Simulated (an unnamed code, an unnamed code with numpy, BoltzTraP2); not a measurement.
## What limits the mobility in HfO2

Estimate the carrier mobilities of HfO2 from masses, dielectric constants, phonons and deformation potentials.

Calculated with the unnamed code; DFT PBEsol, scalar-relativistic, plane waves, PAW.

Report form: the programs' logs are mostly left out.

**1. Set-up**

The structure is monoclinic, space group P2_1/c (No. 14). Conventional cell: a = 5.118 Å, b = 5.186 Å, c = 5.284 Å, α = 90.00°, β = 99.35°, γ = 90.00°. Hf has 7 O at 2.03 to 2.25 Å nearest. Nearest to O lie 4 Hf at 2.14 to 2.25 Å. O has 3 Hf at 2.03 to 2.12 Å nearest. Farther neighbours and most contacts between anions are not listed.

**2. The cell as tabulated**

The cell keeps its given size, so that the results do not carry the functional's error in volume. The ions relax in it.

input.yaml reads:

```yaml
crystal:
  lattice:
    - [5.118, 0.0, 0.0]
    - [0.0, 5.1857, 0.0]
    - [-0.858663, 0.0, 5.213867]
  atoms:
    - { symbol: Hf, position: [0.2755, 0.0397, 0.208] }
    - { symbol: Hf, position: [0.7245, 0.5397, 0.292] }
    - { symbol: Hf, position: [0.7245, 0.9603, 0.792] }
    - { symbol: Hf, position: [0.2755, 0.4603, 0.708] }
    - { symbol: O, position: [0.4487, 0.7581, 0.4801] }
    - { symbol: O, position: [0.5513, 0.2581, 0.0199] }
    - { symbol: O, position: [0.5513, 0.2419, 0.5199] }
    - { symbol: O, position: [0.4487, 0.7419, 0.9801] }
    - { symbol: O, position: [0.0742, 0.3316, 0.3467] }
    - { symbol: O, position: [0.9258, 0.8316, 0.1533] }
    - { symbol: O, position: [0.9258, 0.6684, 0.6533] }
    - { symbol: O, position: [0.0742, 0.1684, 0.8467] }
kpoints:
  mp_grid: { grid: [6, 6, 6] }
hamiltonian:
  xc: pbesol
scf:
  occupations: { method: gaussian, width: 0.02 }
output:
  forces: true
  stress: true
  eigenvalues: true
  populations: true
  write_density: true
  write_potential: true
  elf: true
  volumetric_format: npy
relax:
  adjacent_minimum: "off"
  f_tol: 0.001
  max_steps: 60
```

Launch:

```sh
dft run input.yaml --threads 4 --pin off --max-ram 16384MiB --backend cpu --events-out ev --progress --plain --runs-dir out
```

Wall time 2.1 min (4 threads of Arm Neoverse V2, shared host); peak memory 1.1 GiB; 8.1 min of CPU time.

The steps of the relaxation:

| step | energy less that of the first step (eV) | largest force component (eV/Å) |
| --- | --- | --- |
| 1 | 0.0000 | 0.3921 |
| 2 | -0.0123 | 0.2249 |
| 3 | -0.0267 | 0.0625 |
| 4 | -0.0279 | 0.0293 |
| 5 | -0.0285 | 0.0022 |
| 6 | -0.0285 | 0.0003 |

The run keeps the 4 symmetry operations that it works with, so distortions that break them were not tested.

The atoms that moved most (Å):

| atom | dx | dy | dz | length |
| --- | --- | --- | --- | --- |
| O12 | -0.019 | -0.015 | -0.015 | 0.029 |
| O11 | 0.019 | -0.015 | 0.015 | 0.029 |
| O9 | -0.019 | 0.015 | -0.015 | 0.029 |
| O10 | 0.019 | 0.015 | 0.015 | 0.029 |
| Hf4 | 0.005 | -0.016 | 0.002 | 0.017 |
| Hf2 | -0.005 | 0.016 | -0.002 | 0.017 |
| Hf3 | -0.005 | -0.016 | -0.002 | 0.017 |
| Hf1 | 0.005 | 0.016 | 0.002 | 0.017 |

This step gave:

| Property | Result |
| --- | --- |
| free energy | -66901.1426 eV |
| pressure | -1.927 GPa |
| energy per atom | -5575.0952 eV |
| volume per atom | 11.53 Å³/atom |
| VBM k | 0, 0, 0 |
| CBM k | -0.5, 0, 0 |
| gap on the ground-state mesh | 3.976 eV |
| direct gap on the ground-state mesh | 4.071 eV |

The relaxation ends 2.4 meV an atom lower, with a largest force component of 3.2e-4 eV/Å.

**3. Curvature at the band edges**

Central differences along 13 directions give the curvature at each extremum. Two step lengths are used, which the caption names.

input.yaml reads:

```yaml
crystal:
  lattice:
    - [5.118, 0.0, 0.0]
    - [0.0, 5.1857, 0.0]
    - [-0.858663, 0.0, 5.213867]
  atoms:
    - { symbol: Hf, position: [0.2765306997, 0.0427986098, 0.2083128589] }
    - { symbol: Hf, position: [0.7234693003, 0.5427986098, 0.2916871411] }
    - { symbol: Hf, position: [0.7234693003, 0.9572013902, 0.7916871411] }
    - { symbol: Hf, position: [0.2765306997, 0.4572013902, 0.7083128589] }
    - { symbol: O, position: [0.4484881682, 0.7579465589, 0.4789457083] }
    - { symbol: O, position: [0.5515118318, 0.2579465589, 0.0210542917] }
    - { symbol: O, position: [0.5515118318, 0.2420534411, 0.5210542917] }
    - { symbol: O, position: [0.4484881682, 0.7420534411, 0.9789457083] }
    - { symbol: O, position: [0.0700213177, 0.3345281569, 0.3437405254] }
    - { symbol: O, position: [0.9299786823, 0.8345281569, 0.1562594746] }
    - { symbol: O, position: [0.9299786823, 0.6654718431, 0.6562594746] }
    - { symbol: O, position: [0.0700213177, 0.1654718431, 0.8437405254] }
kpoints:
  mp_grid: { grid: [6, 6, 6] }
hamiltonian:
  xc: pbesol
scf:
  occupations: { method: gaussian, width: 0.01 }
  n_extra_bands: 18
output:
  eigenvalues: true
  eigenstates:
    kpoints:
      - [-0.5, 0.0, 0.0]
      - [-0.49348356, 0.0, -0.001093284]
      - [-0.5, 0.006602638, 0.0]
      - [-0.5, 0.0, 0.006638502]
      - [-0.495392181, 0.00466877, -0.000773068]
      - [-0.495392181, -0.00466877, -0.000773068]
      - [-0.495392181, 0.0, 0.003921061]
      - [-0.495392181, 0.0, -0.005467198]
      [... 151 more points cut here ...]
checkpoint:
  read: start.run
  write: ck
  compress: false
  write_wavefunctions: false
  write_every: 100000
```

Wall time 41 s (4 threads); peak memory 1.2 GiB.

This step gave:

```yaml
gap: 3.976 eV
least_direct_gap_at_the_extrema: 4.071 eV
```

Principal masses from central differences at 0.008 and 0.03 1/Å; none where several bands meet, where no mass tensor could be fitted or where the gap at the point is too small for a parabola. Band extrema:

| band | point | k1 | k2 | k3 | valleys in the zone | degeneracy | E - E_VBM (eV) | direct gap there (eV) | m1 (m_e) | m2 (m_e) | m3 (m_e) | DOS mass of one valley (m_e) | conductivity mass (m_e) | non-parabolicity (1/eV) |
| --- | --- | --- | --- | --- | --- | --- | --- | --- | --- | --- | --- | --- | --- | --- |
| conduction | Y | -0.5 | 0 | 0 | 1 | 1 | 3.976 | 4.071 | 0.974 | 1.02 | 3.75 | 1.55 | 1.32 | - |
| conduction | Γ | 0 | 0 | 0 | 1 | 1 | 4.428 | 4.428 | 0.601 | 0.913 | 2.72 | 1.14 | 0.959 | - |
| valence | Γ | 0 | 0 | 0 | 1 | 1 | 0 | 4.428 | 1.87 | 2.07 | 6.93 | 3 | 2.58 | - |

The refined gap is 3.976 eV, within a few meV of the value on the ground-state mesh. Spin–orbit coupling is left out, and with these heavy atoms it can move the edges and change the masses.

**4. Deformation potentials**

Levels of different cells share no zero. Differences between bands need none; single edges are taken against the potential at the nuclei and a deep semicore band.

This step: DFT PBEsol, scalar-relativistic, plane waves, PAW (unnamed code with numpy post-processing).

This step gave:

```yaml
modulus_for_uniform_scaling_voigt: 203.3 GPa
conduction_volume_potential: 4.127 eV, from the deepest semicore band
valence_volume_potential: 4.537 eV, from the deepest semicore band
longitudinal_constants: 326.4, 406.7, 273.4 GPa, along x, y and z of the run's Cartesian frame, ions relaxed
effective_acoustic_potentials: 4.46, 4.97 eV, electrons and holes, as the scattering model takes them: the volume part, with a shear part where a uniaxial potential or b and d were obtained; below cubic symmetry the r.m.s. over the strain directions that were run, each counted once
volume_deformation_potential_of_the_gap: -0.41 eV, dE_gap/dlnV
```

Central differences at +-0.005; hydro per unit volume strain; mean over a degenerate set; potential at the nuclei: smooth potential under a Gaussian of 0.2 Å, mean over atoms; neither reference gives absolute potentials. Deformation, by row:

| strain | band | point | kx (Å⁻¹) | ky (Å⁻¹) | kz (Å⁻¹) | dE/d(strain), from the electrostatic potential at the nuclei (eV) | the same from the deepest semicore band (eV) | lowest branch less the mean (eV) | highest branch less the mean (eV) |
| --- | --- | --- | --- | --- | --- | --- | --- | --- | --- |
| hydro | conduction | Y | -0.614 | 0 | -0.101 | 1.8 | 4.127 | - | - |
| hydro | conduction | Γ | 0 | 0 | 0 | 1.798 | 4.125 | - | - |
| hydro | valence | Γ | 0 | 0 | 0 | 2.21 | 4.537 | - | - |
| xx | conduction | Y | -0.614 | 0 | -0.101 | 3.891 | 6.382 | - | - |
| xx | conduction | Γ | 0 | 0 | 0 | 4.275 | 6.765 | - | - |
| xx | valence | Γ | 0 | 0 | 0 | 4.851 | 7.342 | - | - |
| yy | conduction | Y | -0.614 | 0 | -0.101 | 0.108 | 2.77 | - | - |
| yy | conduction | Γ | 0 | 0 | 0 | -3.297 | -0.635 | - | - |
| yy | valence | Γ | 0 | 0 | 0 | 0.787 | 3.448 | - | - |
| zz | conduction | Y | -0.614 | 0 | -0.101 | 1.488 | 3.353 | - | - |
| zz | conduction | Γ | 0 | 0 | 0 | 4.353 | 6.218 | - | - |
| zz | valence | Γ | 0 | 0 | 0 | 0.994 | 2.86 | - | - |

One per cent more volume, by uniform scaling, moves the gap of 3.98 eV by -4 meV.

**5. Zone-centre phonons and dielectric response**

Polar scattering is set by the two dielectric constants and the longitudinal optical modes, which linear response at the zone centre gives.

This step: DFT PBEsol, scalar-relativistic, plane waves, PAW (unnamed code).

input.yaml, the sections that differ from step 3:

```yaml
scf:
  occupations: { method: fixed }
output:
  eigenvalues: true
phonons:
  method: dfpt
  dielectric: true
  rigid_motions: translations
# crystal, kpoints, hamiltonian: as in step 3
# checkpoint: removed
```

Elapsed: 17 min, on 4 threads; peak memory 5.2 GiB.

Numbers from this step:

```yaml
point_group: 2/m
```

ε∞:

```
5.04 0.00 0.14
0.00 5.05 0.00
0.14 0.00 4.74
```

ε₀ (ions relaxed, fixed cell):

```
21.15  0.00  1.49
 0.00 19.24  0.00
 1.49  0.00 15.66
```

Born charge (rows field, columns displacement) (e), principal values of the symmetric part by kind of site:

| atom | atoms with these values | low | middle | high | mean |
| --- | --- | --- | --- | --- | --- |
| Hf1 | 4 | 4.55 | 5.30 | 5.59 | 5.15 |
| O5 | 4 | -3.06 | -2.40 | -2.19 | -2.55 |
| O9 | 4 | -4.03 | -2.60 | -1.17 | -2.60 |

In full for Hf1:

```
 5.34 -0.37  0.22
-0.16  5.32  0.17
 0.23  0.35  4.79
```

No LO-TO term; unit eigenvectors of the mass-weighted matrix. The modes at Γ (shares of kinetic energy by element, %); the lowest 24 and highest 6 of 36:

| mode | frequency (cm⁻¹) | symmetry | Hf % | O % |
| --- | --- | --- | --- | --- |
| 1 | 0.0 | - | 85 | 15 |
| 2 | 0.0 | - | 85 | 15 |
| 3 | 0.0 | - | 85 | 15 |
| 4 | 114.1 | Ag | 29 | 71 |
| 5 | 124.8 | Bg | 99 | 1 |
| 6 | 126.7 | - | 99 | 1 |
| 7 | 127.8 | - | 97 | 3 |
| 8 | 142.7 | Ag | 71 | 29 |
| 9 | 160.6 | Bg | 99 | 1 |
| 10 | 176.7 | Au | 98 | 2 |
| 11 | 221.6 | Bu | 10 | 90 |
| 12 | 235.2 | Bg | 99 | 1 |
| 13 | 241.9 | Bu | 83 | 17 |
| 14 | 246.8 | Ag | 93 | 7 |
| 15 | 248.8 | Au | 7 | 93 |
| 16 | 305.7 | Bu | 10 | 90 |
| 17 | 315.9 | Ag | 6 | 94 |
| 18 | 322.8 | - | 1 | 99 |
| 19 | 323.9 | - | 11 | 89 |
| 20 | 332.3 | Au | 6 | 94 |
| 21 | 369.8 | Ag | 2 | 98 |
| 22 | 375.3 | Bu | 14 | 86 |
| 23 | 382.4 | Bg | 0 | 100 |
| 24 | 396.0 | Au | 4 | 96 |
| 31 | 582.5 | Au | 1 | 99 |
| 32 | 608.7 | Bg | 0 | 100 |
| 33 | 634.4 | Au | 0 | 100 |
| 34 | 644.8 | Ag | 1 | 99 |
| 35 | 710.1 | Bu | 1 | 99 |
| 36 | 749.5 | Bg | 1 | 99 |

Displacements in mode 4 (114.1 cm⁻¹), the largest set to 1:
```
Hf1  0.10 -0.08 -0.27
Hf2 -0.10 -0.08  0.27
Hf3 -0.10  0.08  0.27
Hf4  0.10  0.08 -0.27
O5  -0.19  0.14  0.26
O6   0.19  0.14 -0.26
O7   0.19 -0.14 -0.26
O8  -0.19 -0.14  0.26
O9   0.68  1.00 -0.87
O10 -0.68  1.00  0.87
O11 -0.68 -1.00  0.87
O12  0.68 -1.00 -0.87
```

Displacements in mode 34 (644.8 cm⁻¹), the largest set to 1:
```
Hf1  0.01 -0.04  0.00
Hf2 -0.01 -0.04  0.00
Hf3 -0.01  0.04  0.00
Hf4  0.01  0.04  0.00
O5  -0.30  0.36 -0.20
O6   0.30  0.36  0.20
O7   0.30 -0.36  0.20
O8  -0.30 -0.36 -0.20
O9  -1.00  0.79  0.24
O10  1.00  0.79 -0.24
O11  1.00 -0.79 -0.24
O12 -1.00 -0.79  0.24
```

The ions raise the dielectric constant from 4.94 to 18.7, as means over the axes. At Γ itself the modes leave out the LO-TO term; with it the longitudinal polar modes lie above their transverse partners.

**6. Polaron and mobility models**

The masses and dielectric data now enter closed formulas: Feynman's polaron for polar coupling, and, with the potentials and the stiffness, relaxation times for acoustic, polar and impurity scattering.

This step: DFT PBEsol, scalar-relativistic, plane waves, PAW (unnamed code with numpy post-processing).

Parabolic valleys; elastic rates added, polar scattering with in-scattering (Rode's ladder). Electrons at 300 K, model:

| n = N_ionised (cm^-3) | mobility (cm²/Vs) | \|S\| (uV/K) | conductivity (S/cm) | power factor (uW/cm K²) |
| --- | --- | --- | --- | --- |
| 1.00e15 | 24.7 | 1093 | 0.00396 | 0.00473 |
| 1.00e16 | 24.7 | 895 | 0.0395 | 0.0316 |
| 1.00e17 | 24.4 | 697 | 0.39 | 0.19 |
| 1.00e18 | 22.9 | 501 | 3.67 | 0.921 |
| 1.00e19 | 18.5 | 310 | 29.6 | 2.84 |
| 1.00e20 | 12.1 | 134 | 194 | 3.51 |

Isotropic Froehlich model, one effective LO mode; binding, v, w, mass and radius near 0 K, while the mobility takes v and w at 300 K. Polarons, by row:

| carrier | Froehlich alpha | alpha hw (meV) | Feynman binding energy (meV) | v | w | model mass v²/w² (band masses) | radius (Å) | Hellwarth mobility at 300 K (cm²/Vs) |
| --- | --- | --- | --- | --- | --- | --- | --- | --- |
| electron | 2.71 | 172 | 180 | 3.32 | 2.55 | 1.7 | 9.24 | 7.02 |
| hole | 3.77 | 239 | 255 | 3.57 | 2.35 | 2.3 | 5.46 | 1.9 |

300 K, model. Mobility, electron, mobility against carriers:

| carriers (cm^-3) | mobility, electron, mobility (cm²/Vs) |
| --- | --- |
| 1.0e15 | 24.7 |
| 1.0e16 | 24.7 |
| 1.0e17 | 24.4 |
| 1.0e18 | 22.9 |
| 1.0e19 | 18.5 |
| 1.0e20 | 12.1 |

Models at n = N_ionised = 1e16 cm^-3; no intervalley or optical deformation scattering. Table of electron mobility by temperature; values in cm²/Vs:

| temperature (K) | Hellwarth polaron | acoustic | polar optical | impurity | total |
| --- | --- | --- | --- | --- | --- |
| 100 | 404 | 2110 | 4680 | 14800 | 1110 |
| 150 | 49.2 | 1150 | 397 | 24400 | 274 |
| 200 | 18.1 | 744 | 108 | 35100 | 91.5 |
| 300 | 7.02 | 405 | 26.6 | 59000 | 24.7 |
| 400 | 4.51 | 263 | 12.7 | 85600 | 12 |
| 500 | 3.5 | 188 | 8.1 | 1.2e5 | 7.74 |
| 700 | 2.64 | 114 | 4.97 | 1.8e5 | 4.75 |

Models at n = N_ionised = 1e16 cm^-3; no intervalley or optical deformation scattering. Table of hole mobility, Hellwarth polaron by temperature:

| temperature (K) | hole mobility, Hellwarth polaron (cm²/Vs) |
| --- | --- |
| 100 | 110 |
| 150 | 13.5 |
| 200 | 4.93 |
| 300 | 1.9 |
| 400 | 1.23 |
| 500 | 0.97 |
| 700 | 0.756 |

Formulas: α = (e²/4πε₀ħ)(1/ε∞ − 1/ε₀)√(m/2ħω) with the density-of-states mass of one valley; Feynman's variational v and w at temperature (Ōsaka), with Hellwarth's mobility on the conductivity mass; acoustic rate ∝ D² kT g(E)/C; Brooks–Herring impurities; elastic rates added at each energy, and the polar term solved with its in-scattering on Rode's ladder of energies E ± ħω; hydrogenic level 13.6 eV · m/ε₀² on the conductivity mass.

The models took:

| Item | Value |
| --- | --- |
| masses from | DFT PBEsol, scalar-relativistic, plane waves, PAW  |
| coupling from | DFT PBEsol, scalar-relativistic, plane waves, PAW  |
| ε∞ | 4.941  |
| ε static | 18.69  |
| LO energy | 63.41 meV, effective (Hellwarth-Biaggio B) |
| longitudinal modulus | 335.5 GPa |
| potential reference | deepest semicore band  |
| electron DOS mass | 1.55 m_e, one valley and band |
| electron conductivity mass | 1.32 m_e |
| electron valleys or bands | 1  |
| electron deformation potential | 4.46 eV (0.5 at least) |
| hole DOS mass | 3 m_e, one valley and band |
| hole conductivity mass | 2.58 m_e |
| hole valleys or bands | 1  |

**7. What came out**

| Quantity | Value |
| --- | --- |
| electron polaron | α = 2.71, binding 180 meV, Hellwarth mobility (polar modes) 7.02 cm²/Vs at 300 K |
| hole polaron | α = 3.77, binding 255 meV, Hellwarth mobility (polar modes) 1.9 cm²/Vs at 300 K |
| electron mobility, model, 300 K, 1e17 cm⁻³ | 24.4 cm²/Vs |

In words: Both carriers couple with intermediate strength, and form large polarons of raised mass. No relaxation-time mobility is given for the hole: its polar coupling is too strong for a scattering picture. The continuum model cannot tell whether a carrier traps itself on a few atoms, as holes do in many halides and oxides. Two models stand side by side: the polaron model dresses the carrier and counts polar modes alone, while the relaxation-time model keeps the bare mass and adds acoustic and impurity scattering, so their mobilities need not agree. Hellwarth's formula also reads low where kT is well under the phonon energy, by about 3kT/2ħω. For electrons at 300 K and 1e16 cm⁻³ the polar optical scattering limits the model's mobility. The masses differ strongly by direction, which one averaged mobility hides. These are closed-form models on parabolic, isotropic bands, good for trends. They leave out intervalley, optical deformation and piezoelectric scattering, so where polar coupling is weak the mobilities can be several times too high, for holes up to ten times. Semilocal functionals usually give gaps that are too small, and light masses that are too light along with them. Spin–orbit coupling is left out, which can shift and split bands of the heavier elements. The cell is held at the given size, where this functional leaves a pressure of -1.9 GPa; gaps, masses and elastic constants belong to that cell. Heavy hole masses rest on level differences of a few meV, which the changing plane-wave count disturbs at this cutoff; they can be off by a quarter.

[Launcher and loader lines and one remark on files are left out of these logs.]

[Logs are printed without paths, hosts, clocks, repeated set-up lines and the standing remarks that a program may print on its own settings, such as how far it seeks lower states.]

[Hosts, paths, dates, database ids (printed as entryN), source tags and the programs' standing remarks are cut or masked in the printed files.]
